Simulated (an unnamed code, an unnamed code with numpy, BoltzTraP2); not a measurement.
# Strain and the band edges of CdS (Greenockite), part 2 of 2

Wanted: volume and shear deformation potentials of CdS (Greenockite), with elastic constants from the same runs.

unnamed code; DFT PBE, scalar-relativistic, plane waves, PAW.

So far. Step 5 (Strained cell: uniform, -0.5 %): The pressure is 3.04 GPa.

The database entry behind the starting cell differs from later determinations by our own check (about 0.35 % long), so it need not match the best structure at ambient conditions.

**8. Strained cell: along z, +0.5 %**

A stretch along z gives the potentials and stresses for that axis.

The cell differs from the one that the last finished run ended in (a 4.129 → 4.150 Å, c 6.737 → 6.771 Å; other edges change by under 0.2 %).

Input file input.yaml:

```yaml
crystal:
  lattice:
    - [4.1499997542, 0.0, 0.0]
    - [-2.0749998771, 3.5940052129, 0.0]
    - [0.0, 0.0, 6.770685]
  atoms:
    - { symbol: Cd, position: [0.3333333333, 0.6666666667, -0.0010301667] }
    - { symbol: Cd, position: [0.6666666667, 0.3333333333, 0.4989698333] }
    - { symbol: S, position: [0.3333333333, 0.6666666667, 0.3760301667] }
    - { symbol: S, position: [0.6666666667, 0.3333333333, 0.8760301667] }
kpoints:
  mp_grid: { grid: [6, 6, 4] }
hamiltonian:
  xc: pbe
scf:
  occupations: { method: gaussian, width: 0.01 }
  n_extra_bands: 8
output:
  forces: true
  stress: true
  eigenvalues: true
  eigenstates: { kpoints: [[0.0, 0.0, 0.0], [0.0, 0.0, 0.0]] }
  write_potential: true
  volumetric_format: npy
relax:
  adjacent_minimum: "off"
  f_tol: 0.002
  max_steps: 30
```

On the command line:

```bash
$ dft run input.yaml --threads 2 --pin off --max-ram 5120MiB --backend cpu --events-out ev --progress --plain --runs-dir out
```

Numbers of over 12 decimals in the logs are rounded to 6 here.

What it wrote:

```text
[...]
Crystal: 4 atoms, lattice volume = 100.986 Å³
Basis set: ecut = 420 eV, 1973 PW (Γ), exchange–correlation on 60×60×96 points (8 copies of the dense FFT grid, shifted against one another)
Bands: 34, of which v1, the nominal top of the filled ones, is band 26 counted from 1 (25 counted from 0)
Symmetry: 12 space group operations
[...]
--- Relaxed structure (4 steps of the walk, 4 accepted, 0 SCFs on fresh bases) ---
  F+E_penalty+E_count = -18315.64324411 eV   max|allowed force component| = 1.569e-4 eV/Å
  atoms:
    - { symbol: Cd, position: [0.333333, 0.666667, -0.000439197] }
    - { symbol: Cd, position: [0.666667, 0.333333, 0.499561] }
    - { symbol: S, position: [0.333333, 0.666667, 0.375439] }
    - { symbol: S, position: [0.666667, 0.333333, 0.875439] }
[key lines of the parts left out:]
SCF converged after 2 iterations
Free energy (F): -18315.643244 eV
Fermi energy:    7.256552 eV
P = ⅓ Tr σ = 1.7619 GPa (17.619 kbar)
```

It took 7 s on 2 threads of Intel Xeon Platinum 8488C (Sapphire Rapids), shared host; peak memory 0.43 GiB.

From the run's Fermi level; bands 1 to 26 are filled. Levels at the listed points:

```csv
k1,k2,k3,band 24 (eV),band 25 (eV),band 26 (eV),band 27 (eV),band 28 (eV),band 29 (eV)
0,0,0,-0.6418,-0.5895,-0.5895,0.5895,2.205,5.886
0,0,0,-0.6418,-0.5895,-0.5895,0.5895,2.205,5.886
```

**9. Strained cell: along z, -0.5 %**

The same strain reversed: the difference of the two runs gives the linear term.

The cell differs from the one that the last finished run ended in (c 6.771 → 6.703 Å).

input.yaml: that of step 8 with these lines changed.

```diff
@@ -4,3 +4,3 @@
     - [-2.0749998771, 3.5940052129, 0.0]
-    - [0.0, 0.0, 6.770685]
+    - [0.0, 0.0, 6.703315]
   atoms:
```

What it wrote:

```text
[...]
Crystal: 4 atoms, lattice volume = 99.981 Å³
Basis set: ecut = 420 eV, 1949 PW (Γ), exchange–correlation on 60×60×90 points (8 copies of the dense FFT grid, shifted against one another)
Bands: 34, of which v1, the nominal top of the filled ones, is band 26 counted from 1 (25 counted from 0)
Symmetry: 12 space group operations
[...]
--- Relaxed structure (4 steps of the walk, 4 accepted, 0 SCFs on fresh bases) ---
  F+E_penalty+E_count = -18315.62977948 eV   max|allowed force component| = 2.270e-4 eV/Å
  atoms:
    - { symbol: Cd, position: [0.333333, 0.666667, -0.00162723] }
    - { symbol: Cd, position: [0.666667, 0.333333, 0.498373] }
    - { symbol: S, position: [0.333333, 0.666667, 0.376627] }
    - { symbol: S, position: [0.666667, 0.333333, 0.876627] }
[key lines of the parts left out:]
SCF converged after 2 iterations
Free energy (F): -18315.629779 eV
Fermi energy:    7.404158 eV
P = ⅓ Tr σ = 2.3886 GPa (23.886 kbar)
```

Elapsed: 7 s, on 2 threads; peak memory 0.42 GiB.

From the run's Fermi level; bands 1 to 26 are filled. Levels at the listed points:

```csv
k1,k2,k3,band 24 (eV),band 25 (eV),band 26 (eV),band 27 (eV),band 28 (eV),band 29 (eV)
0,0,0,-0.6329,-0.6099,-0.6099,0.6099,2.137,5.833
0,0,0,-0.6329,-0.6099,-0.6099,0.6099,2.137,5.833
```

**10. Deformation potentials**

Levels of different cells share no zero. Differences between bands need none; single edges are taken against the potential at the nuclei and a deep semicore band.

This step: DFT PBE, scalar-relativistic, plane waves, PAW (unnamed code with numpy post-processing).

Numbers from this step:

```yaml
modulus_for_uniform_scaling_voigt: 62.6 GPa
conduction_volume_potential: -4.091 eV, from the deepest semicore band
valence_volume_potential: -1.761 eV, from the deepest semicore band
longitudinal_constants: 85.1, 85.1, 93.4 GPa, along x, y and z of the run's Cartesian frame, ions relaxed
bulk_modulus: 62.6 GPa
volume_deformation_potential_of_the_gap: -2.33 eV, dE_gap/dlnV
pressure_coefficient_of_the_gap: 37.2 meV/GPa
```

Central differences at +-0.005; hydro per unit volume strain; mean over a degenerate set; potential at the nuclei: smooth potential under a Gaussian of 0.2 Å, mean over atoms; neither reference gives absolute potentials; axial rows are left out, since a level close to the edge can cross it under strain. Deformation, by row:

```csv
strain,band,point,kx (Å⁻¹),ky (Å⁻¹),kz (Å⁻¹),"dE/d(strain), from the electrostatic potential at the nuclei (eV)",the same from the deepest semicore band (eV),lowest branch less the mean (eV),highest branch less the mean (eV)
hydro,conduction,Γ,0,0,0,-4.398,-4.091,-,-
hydro,valence,Γ,0,0,0,-2.068,-1.761,0,0
```

One per cent more volume, by uniform scaling, moves the gap of 1.20 eV by -23 meV.

**11. Summary of results**

| Item | Value |
| --- | --- |
| modulus for uniform scaling (Voigt) | 62.6 GPa |
| conduction volume potential | -4.091 eV, from the deepest semicore band |
| valence volume potential | -1.761 eV, from the deepest semicore band |
| longitudinal constants | 85.1, 85.1, 93.4 GPa, along x, y and z of the run's Cartesian frame, ions relaxed |
| bulk modulus | 62.6 GPa |
| volume deformation potential of the gap | -2.33 eV, dE_gap/dlnV |
| pressure coefficient of the gap | 37.2 meV/GPa |

In words: The gap changes by -2.33 eV per unit of uniform volume strain, and by 37 meV per GPa of hydrostatic pressure. Uniform shrinking of the cell opens the gap. Differences between bands need no reference. Shifts of a single edge depend on the reference, and neither one used here is absolute. Spin–orbit coupling is left out, which can shift and split bands of the heavier elements. The cell is held at the given size, where this functional leaves a pressure of 2.1 GPa; gaps, masses and elastic constants belong to that cell.

[Launcher and loader lines and one remark on files are left out of these logs.]

[Logs are printed without paths, hosts, clocks, repeated set-up lines and the standing remarks that a program may print on its own settings, such as how far it seeks lower states.]

[Hosts, paths, dates, database ids (printed as entryN), source tags and the programs' standing remarks are cut or masked in the printed files.]
